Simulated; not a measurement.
## O_N in Si3N4 (P6_3/m), charge +1

One charge state (+1) of a substitutional impurity in Si3N4 (P6_3/m), run in a cell of 126 host atoms with 1 N taken out and 1 O put in.

Method: plane-wave PAW DFT, PBEsol; relaxation and single points of a defect supercell at fixed charge in a uniform background.

### 1. The starting structure

The cell holds 126 atoms: 54 Si, 71 N and 1 O. Cell: a = 13.206 Å, b = 13.206 Å, c = 8.731 Å, α = 90.0°, β = 90.0°, γ = 120.0°. It derives from Si3N4 (space group P6_3/m). Nearest the centre at fractional (0.576, 0.453, 0.583): O83 at 0.00 Å, Si101 at 1.74 Å, Si59 at 1.74 Å, Si56 at 1.74 Å, N62 at 2.78 Å, N123 at 2.82 Å, N81 at 2.82 Å, N116 at 2.82 Å. The cell carries charge +1.

The host's dielectric constants go in as inputs: (4.29, 4.29, 4.37) for the electrons alone, (8.29, 8.29, 8.25) with the ions, from a response run on this crystal (DFPT, PBEsol) at that run's own cell.

The cell's shortest repeat is 8.7 Å.

### 2. Relaxing the atoms, PBEsol

Random displacements of about 0.05 Å break the site symmetry at the start, so that the relaxation can reach a distorted minimum if there is one. Forces are taken at one point at (¼, ¼, ¼). The cell holds 1 electron fewer than the neutral one, with a uniform background that keeps it neutral on the whole.

Input file qp1.relax/input.yaml:

```yaml
crystal:
  lattice:
    - [11.43668588, 6.60297367, 0.0]
    - [-11.43668588, 6.60297367, 0.0]
    - [0.0, 0.0, 2.91025578]
  atoms:
    - { symbol: Si, position: [0.01950046, 0.80655545, 0.75] }
    - { symbol: Si, position: [0.3528338, 0.47322211, 0.75] }
    - { symbol: Si, position: [0.68616713, 0.13988878, 0.75] }
    - { symbol: Si, position: [0.21294502, 0.01950046, 0.25] }
    - { symbol: Si, position: [0.54627835, 0.68616713, 0.25] }
    - { symbol: Si, position: [0.87961168, 0.3528338, 0.25] }
    - { symbol: Si, position: [0.13988878, 0.45372165, 0.25] }
    - { symbol: Si, position: [0.47322211, 0.12038832, 0.25] }
    - { symbol: Si, position: [0.80655545, 0.78705498, 0.25] }
    - { symbol: Si, position: [0.19344455, 0.21294502, 0.75] }
    - { symbol: Si, position: [0.52677789, 0.87961168, 0.75] }
    - { symbol: Si, position: [0.86011122, 0.54627835, 0.75] }
    - { symbol: Si, position: [0.12038832, 0.6471662, 0.75] }
    - { symbol: Si, position: [0.45372165, 0.31383287, 0.75] }
    - { symbol: Si, position: [0.78705498, 0.98049954, 0.75] }
    - { symbol: Si, position: [0.31383287, 0.86011122, 0.25] }
    - { symbol: Si, position: [0.6471662, 0.52677789, 0.25] }
    - { symbol: Si, position: [0.98049954, 0.19344455, 0.25] }
    - { symbol: "N", position: [0.0, 0.66666667, 0.75] }
    - { symbol: "N", position: [0.33333333, 0.33333333, 0.75] }
    - { symbol: "N", position: [0.66666667, 0.0, 0.75] }
    - { symbol: "N", position: [0.0, 0.33333333, 0.25] }
    - { symbol: "N", position: [0.33333333, 0.0, 0.25] }
    - { symbol: "N", position: [0.66666667, 0.66666667, 0.25] }
    - { symbol: "N", position: [0.21345843, 0.45653274, 0.75] }
    - { symbol: "N", position: [0.54679176, 0.12319941, 0.75] }
    - { symbol: "N", position: [0.8801251, 0.78986608, 0.75] }
    - { symbol: "N", position: [0.09025902, 0.8801251, 0.25] }
    - { symbol: "N", position: [0.42359235, 0.54679176, 0.25] }
    - { symbol: "N", position: [0.75692569, 0.21345843, 0.25] }
    - { symbol: "N", position: [0.12319941, 0.57640765, 0.25] }
    - { symbol: "N", position: [0.45653274, 0.24307431, 0.25] }
    - { symbol: "N", position: [0.78986608, 0.90974098, 0.25] }
    - { symbol: "N", position: [0.21013392, 0.09025902, 0.75] }
    - { symbol: "N", position: [0.54346726, 0.75692569, 0.75] }
    - { symbol: "N", position: [0.87680059, 0.42359235, 0.75] }
    - { symbol: "N", position: [0.1198749, 0.21013392, 0.25] }
    - { symbol: "N", position: [0.45320824, 0.87680059, 0.25] }
    - { symbol: "N", position: [0.78654157, 0.54346726, 0.25] }
    - { symbol: "N", position: [0.24307431, 0.78654157, 0.75] }
    - { symbol: "N", position: [0.57640765, 0.45320824, 0.75] }
    - { symbol: "N", position: [0.90974098, 0.1198749, 0.75] }
  supercell: [1, 1, 3]
  defects: [{ substitution: { at: 82, symbol: O } }]
total_charge: 1
basis:
  ecutwfc: 420
  xc_grid: 2
hamiltonian:
  xc: pbesol
  pseudopotentials: { kind: paw, paw: { folder: soft_1 }, xc_functional: pbe }
kpoints:
  mp_grid: { grid: [1, 1, 1], shift: [0.25, 0.25, 0.25] }
scf:
  occupations: { method: fixed }
  max_iter: 80
output:
  forces: true
  charged_corrections: { epsilon: [4.29, 4.29, 4.37], static_epsilon: [8.29, 8.29, 8.25] }
relax:
  f_tol: 0.02
  max_steps: 80
  random_displacement: { amplitude: 0.05, seed: 8902 }
checkpoint:
  write: "../qp1.relax.run"
  compress: false
  write_wavefunctions: true
  write_every: 100000
```

The run is started by

```sh
> dft run input.yaml --threads 8 --pin off --max-ram 22609MiB --backend cpu --events-out ev --progress --plain --runs-dir out
```

Numbers of over 12 decimals in the logs are rounded to 6 here.

Log:

```text
[... repeated set-up lines and file paths are left out, and long positions are rounded to six places ...]
Engine: dft, aarch64-unknown-linux-gnu
Pseudopotentials: kind: paw
Pseudopotential: Si, paw, valence charge 4, recommended cutoff 420 eV (normal), soft_1/Si.paw
Pseudopotential: N, paw, valence charge 5, recommended cutoff 420 eV (normal), soft_1/N.paw
Pseudopotential: O, paw, valence charge 6, recommended cutoff 420 eV (normal), soft_1/O.paw
Functional definition: PBEsol
  exchange = pbesol_x
  correlation = pbesol_c
Crystal: 126 atoms, lattice volume = 1318.628 Å³
Basis set: ecut = 420 eV, 25805 PW (Γ), exchange–correlation on 180×180×120 points (8 copies of the dense FFT grid, shifted against one another)
Bands: 414, of which v1, the nominal top of the filled ones, is band 288 counted from 1 (287 counted from 0)
Symmetry: 1 space group operations
k-points: 1
Non-local potential: Si, projectors of the file, l = 0: 2, l = 1: 2, l = 2: 1
Non-local potential: N, projectors of the file, l = 0: 2, l = 1: 2, l = 2: 1
Non-local potential: O, projectors of the file, l = 0: 2, l = 1: 2, l = 2: 1
PAW form: soft (Blöchl's): semilocal exchange-correlation on the pseudo side does not see the compensation charge
PAW frozen core: Si, regenerated for the run's functional, and the local potential with it (the file was generated under x = pbe(κ = 0.804, μ = 0.219515), c = pbe(β = 0.066725))
PAW frozen core: N, regenerated for the run's functional, and the local potential with it (the file was generated under x = pbe(κ = 0.804, μ = 0.219515), c = pbe(β = 0.066725))
PAW frozen core: O, regenerated for the run's functional, and the local potential with it (the file was generated under x = pbe(κ = 0.804, μ = 0.219515), c = pbe(β = 0.066725))
PAW one-centre angular grid: Si, 110 points (default); XC on 64 Gauss nodes
PAW one-centre angular grid: N, 110 points (default); XC on 64 Gauss nodes
PAW one-centre angular grid: O, 110 points (default); XC on 64 Gauss nodes
Initial density: superposition of atomic densities (chi_scale 0.1, normalization cell, long waves kept (reshape's long-wave potential 0.21 eV rms))
Initial wavefunctions: pseudopotential atomic-orbital guess
Functional: x = pbesol(κ = 0.804, μ = 0.123457), c = pbesol(β = 0.046)
SCF iter   1: F=—  HF=-61251.820050 eV  |F-HF|=—  |Δ(HF+E_count)|=         —  Δρ=1.50e-1  dr2=3.22e2  ethr=3.10e-3  ⟨swp⟩=6.0  Hψ=1649  notcnv=0  defer=122
preconditioner: auto → Resta (q_TF=auto, 2.377 Å⁻¹)  ε∞=3.5  [insulator: Δε(μ)=6.250 eV  Ē_g=15.416 eV  n_scr=282 (ndim 8)  ℏωp=24.5 eV  f_vac=0.010  ε∞_Penn≈3.5]
SCF iter   2: F=—  HF=-61154.171598 eV  |F-HF|=—  |Δ(HF+E_count)|=    9.76e1  Δρ=4.91e-2  dr2=1.95e1  ethr=3.10e-3  ⟨swp⟩=4.0  Hψ=936  notcnv=0  defer=122
SCF iter   3: F=—  HF=-61150.354685 eV  |F-HF|=—  |Δ(HF+E_count)|=    3.82e0  Δρ=2.39e-2  dr2=4.50e0  ethr=3.10e-3  ⟨swp⟩=5.0  Hψ=520  notcnv=0  defer=122
SCF iter   4: F=—  HF=-61149.626831 eV  |F-HF|=—  |Δ(HF+E_count)|=   7.28e-1  Δρ=4.21e-3  dr2=1.93e-1  ethr=7.82e-4  ⟨swp⟩=5.0  Hψ=647  notcnv=0  defer=124
SCF iter   5: F=—  HF=-61149.616619 eV  |F-HF|=—  |Δ(HF+E_count)|=   1.02e-2  Δρ=1.51e-3  dr2=2.92e-2  ethr=3.35e-5  ⟨swp⟩=5.0  Hψ=803  notcnv=0  defer=124
SCF iter   6: F=—  HF=-61149.633552 eV  |F-HF|=—  |Δ(HF+E_count)|=   1.69e-2  Δρ=3.83e-4  dr2=3.55e-3  ethr=5.08e-6  ⟨swp⟩=4.0  Hψ=585  notcnv=0  defer=124
SCF iter   7: F=—  HF=-61149.637393 eV  |F-HF|=—  |Δ(HF+E_count)|=   3.84e-3  Δρ=1.82e-4  dr2=5.76e-4  ethr=6.16e-7  ⟨swp⟩=2.0  Hψ=704  notcnv=0  defer=124
SCF iter   8: F=—  HF=-61149.637807 eV  |F-HF|=—  |Δ(HF+E_count)|=   4.14e-4  Δρ=7.76e-5  dr2=9.48e-5  ethr=9.99e-8  ⟨swp⟩=2.0  Hψ=579  notcnv=0  defer=124
SCF iter   9: F=-61149.637892 eV  HF=-61149.637888 eV  |F-HF|=4.06e-6  |Δ(HF+E_count)|=   8.09e-5  Δρ=1.51e-5  dr2=4.03e-6  ethr=1.74e-9  ⟨swp⟩=3.0  Hψ=1488  notcnv=0
SCF 1 converged in 9 iterations: F = -61149.637892 eV  dr2 = 4.03e-6
  greatest PAW one-centre occupation: 0.860 electrons in one spin orbital (limit 2), on the O atom at site 82 (counted from 0), in its partial waves of l = 0
relax step   1: F+E_penalty+E_count = -61149.63789209 eV  Δ(F+E_penalty+E_count) = +0.000e0 eV  max|allowed force component| = 4.243e0 eV/Å  Δτ_max = 0.0000 Å  (9 SCF iters, dr2 threshold 1.00e-5 eV, accepted)
[... the SCF cycles and remarks between the steps are left out from here to the last step ...]
relax step   2: F+E_penalty+E_count = -61153.15244878 eV  Δ(F+E_penalty+E_count) = -3.515e0 eV  max|allowed force component| = 2.558e0 eV/Å  Δτ_max = 0.0450 Å  (6 SCF iters, dr2 threshold 1.00e-4 eV, accepted)
relax step   3: F+E_penalty+E_count = -61155.05888878 eV  Δ(F+E_penalty+E_count) = -1.906e0 eV  max|allowed force component| = 2.324e-1 eV/Å  Δτ_max = 0.1151 Å  (6 SCF iters, dr2 threshold 1.00e-4 eV, accepted)
relax step   4: F+E_penalty+E_count = -61155.06911474 eV  Δ(F+E_penalty+E_count) = -1.023e-2 eV  max|allowed force component| = 8.294e-2 eV/Å  Δτ_max = 0.0224 Å  (5 SCF iters, dr2 threshold 3.37e-6 eV, accepted)
relax step   5: F+E_penalty+E_count = -61155.06924846 eV  Δ(F+E_penalty+E_count) = -1.337e-4 eV  max|allowed force component| = 1.181e-1 eV/Å  Δτ_max = 0.0128 Å  (5 SCF iters, dr2 threshold 4.30e-7 eV, accepted)
relax step   6: F+E_penalty+E_count = -61155.06975902 eV  Δ(F+E_penalty+E_count) = -5.106e-4 eV  max|allowed force component| = 4.732e-3 eV/Å  Δτ_max = 0.0075 Å  (4 SCF iters, dr2 threshold 1.78e-6 eV, accepted)
iter 1 solved again at ethr=5.11e-11 eV; its pass at ethr=3.10e-3 eV (dr2=2.94e-7 eV) is discarded
SCF iter   1: F=—  HF=-61155.070062 eV  |F-HF|=—  |Δ(HF+E_count)|=         —  Δρ=5.88e-6  dr2=2.96e-7  ethr=5.11e-11  ⟨swp⟩=1.0  Hψ=924  notcnv=0  defer=122
SCF iter   2: F=—  HF=-61155.069759 eV  |F-HF|=—  |Δ(HF+E_count)|=   3.03e-4  Δρ=2.98e-6  dr2=8.43e-8  ethr=1.74e-11  ⟨swp⟩=3.0  Hψ=1422  notcnv=0
SCF iter   3: F=-61155.069759 eV  HF=-61155.069759 eV  |F-HF|=1.92e-9  |Δ(HF+E_count)|=   2.02e-8  Δρ=1.19e-6  dr2=1.70e-8  ethr=1.46e-11  ⟨swp⟩=2.0  Hψ=1213  notcnv=0
SCF 7 converged in 3 iterations: F = -61155.069759 eV  dr2 = 1.70e-8
relax step   7: F+E_penalty+E_count = -61155.06975908 eV  Δ(F+E_penalty+E_count) = -5.818e-8 eV  max|allowed force component| = 4.744e-3 eV/Å  Δτ_max = 0.0000 Å  (3 SCF iters, accepted)
NSCF: frozen V_eff on 1 k-points
the band table was solved once a step of the walk had ended and its energy, with any forces and stress, was formed, with the checks that follow a solve (2184 applications of the Hamiltonian). They found nothing against the state; [...]
SCF converged after 3 iterations
Free energy (F): -61155.069759 eV
Harris-Foulkes:  -61155.069759 eV  (|F-HF|=1.92e-9)
Internal energy: -61155.069759 eV  (E = F + TS)
E sigma→0 (E₀):  -61155.069759 eV
Fermi energy:    7.914732 eV
--- Per-component energies (eV) ---
  E_band       = 455.671268
  E_kinetic    = 11971.237819
  E_local      = -18420.247856  (includes V_loc(G=0)·N_el)
  E_nonlocal   = 3684.866996
  E_hartree    = 6486.268789
  E_xc         = -7374.461198
  E_vxc        = -8132.881818  (∫ρ·V_xc dr)
  E_paw        = -35827.535228  (= ΣΔE_a)
  E_vpaw       = -1619.897167  (= ΣTr[D̂ρ^β])
  E_aug_tail   = 0.064425  (compensation charges beyond the density's cutoff)
  E_ewald      = -21678.998087
  E_core_change = 3.734582  (= ΣΔE_core)
  E_smearing   = -0.000000  (= −TS)
  E_closure    = -0.000000  (closes the sum)
  E_deformation_potential = 16.269782  (in the stress; not in F)
  Σ components = -61155.069759   (vs F -61155.069759, Δ=0.00e0)
--- Forces (eV/Å), atoms counted from 1 ---
  atom   1  Si    -0.00089100     0.00277053    -0.00013028
  atom   2  Si     0.00220058    -0.00046916    -0.00147770
  [... 53 atoms left out ...]
  atom  56  Si     0.00026379    -0.00329564    -0.00005752
  [... 2 atoms left out ...]
  atom  59  Si    -0.00067051     0.00088555    -0.00471252
  [... 2 atoms left out ...]
  atom  62  N      0.00110087    -0.00131538     0.00000895
  [... 11 atoms left out ...]
  atom  74  N      0.00044300     0.00106107     0.00068425
  [... 6 atoms left out ...]
  atom  81  N      0.00078926    -0.00110462    -0.00021977
  [... 1 atom left out ...]
  atom  83  O      0.00194931     0.00276933     0.00008186
  [... 17 atoms left out ...]
  atom 101  Si    -0.00068223     0.00049643     0.00474422
  [... 6 atoms left out ...]
  atom 108  N      0.00078811     0.00220753     0.00326206
  [... 7 atoms left out ...]
  atom 116  N      0.00042320     0.00093245    -0.00057016
  [... 6 atoms left out ...]
  atom 123  N      0.00069686    -0.00110026     0.00030547
  [... 3 atoms left out ...]
  max |Σ_I F_I| component: 4.97e-6 eV/Å
--- Charged-cell corrections in eV (Makov–Payne, q = +1.000 e, ε = [8.290, 8.290, 8.250]) ---
  F (periodic)     = -61155.069759  (uncorrected; the corrections below are reported, never added to it)
  E_corr1          = +0.218289  (monopole, q²α_M/2ε̄L, of the cell on which ε is isotropic)
  F Makov-Payne    = -61154.851470  (F + E_corr1; no measured alignment; for a localised charge, not one spread in a band: unchecked)
  no potential alignment in this run, which stands beside a crystal: run the host's input off dft write-host-input, and read the two finished runs by dft place-levels (neither reads a slab, a wire or a sheet, whose cell leaves a vacuum)
--- Band table (eV) ---
  k-point 0: bands = ["-13.1956", "-9.7881", "-9.6355", "-9.5977", [... 406 left out ...] "17.1411", "17.1618", "17.1845", "17.2017"]
--- Relaxed structure (7 steps of the walk, 7 accepted, 0 SCFs on fresh bases) ---
  F+E_penalty+E_count = -61155.06975908 eV   max|allowed force component| = 4.744e-3 eV/Å
  atoms:
    - { symbol: Si, position: [0.019133, 0.806154, 0.250330] }
    - { symbol: Si, position: [0.352565, 0.472616, 0.250106] }
    [... 53 atoms left out ...]
    - { symbol: Si, position: [0.447189, 0.306419, 0.583571] }
    [... 2 atoms left out ...]
    - { symbol: Si, position: [0.649610, 0.529341, 0.411392] }
    [... 2 atoms left out ...]
    - { symbol: N, position: [0.334608, 0.334665, 0.583592] }
    [... 11 atoms left out ...]
    - { symbol: N, position: [0.460326, 0.245015, 0.417596] }
    [... 6 atoms left out ...]
    - { symbol: N, position: [0.784351, 0.540052, 0.418190] }
    [... 1 atom left out ...]
    - { symbol: O, position: [0.576997, 0.453155, 0.583558] }
    [... 17 atoms left out ...]
    - { symbol: Si, position: [0.649613, 0.529343, 0.755728] }
    [... 6 atoms left out ...]
    - { symbol: N, position: [0.666002, 0.665723, 0.747490] }
    [... 7 atoms left out ...]
    - { symbol: N, position: [0.460326, 0.245014, 0.749537] }
    [... 6 atoms left out ...]
    - { symbol: N, position: [0.784357, 0.540062, 0.748952] }
    [... 3 atoms left out ...]
```

It took 1.8 min on 8 threads of Arm Neoverse V2, shared host; peak memory 3.1 GiB; 14 min of CPU time.

The steps of the relaxation:

```tsv
step	energy less that of the first step (eV)	largest force component (eV/Å)
1	0.0000	4.2429
2	-3.5146	2.5576
3	-5.4210	0.2324
4	-5.4312	0.0829
5	-5.4314	0.1181
6	-5.4319	0.0047
7	-5.4319	0.0047
```

The atoms that moved most (Å, from the sites as typed, ahead of the random displacement, the mean shift of all atoms taken out):

```tsv
atom	dx	dy	dz	length
Si56	0.005	-0.089	0.000	0.089
Si59	-0.006	0.036	-0.048	0.060
Si101	-0.006	0.036	0.048	0.060
N74	0.017	0.041	0.006	0.045
N116	0.017	0.041	-0.006	0.045
N81	0.009	-0.034	0.011	0.037
N123	0.009	-0.034	-0.011	0.037
N76	0.008	0.033	0.000	0.034
```

The largest force component ends at 0.0047 eV/Å, within the tolerance of 0.02 eV/Å. The energy fell by 5.43 eV, counted from the randomly displaced start.

Neighbours of O83 at the end:

```tsv
atom	distance (Å)
Si59	1.796
Si101	1.796
Si56	1.836
N62	2.772
N81	2.785
N123	2.785
N74	2.792
N116	2.792
N108	2.830
N66	2.831
```

(Part 1 of 2 ends here.)

[Logs are printed without paths, hosts, clocks, repeated set-up lines and the standing remarks that a program may print on its own settings, such as how far it seeks lower states.]

[Hosts, paths, dates, database ids (printed as entryN), source tags and the programs' standing remarks are cut or masked in the printed files.]

[A defect's name tells the site on which it was built; relaxed atoms can leave that site.]

[For some hosts the program warned that the k-mesh of the response run may be too coarse for force constants and the static dielectric constant; such warnings are not shown here.]
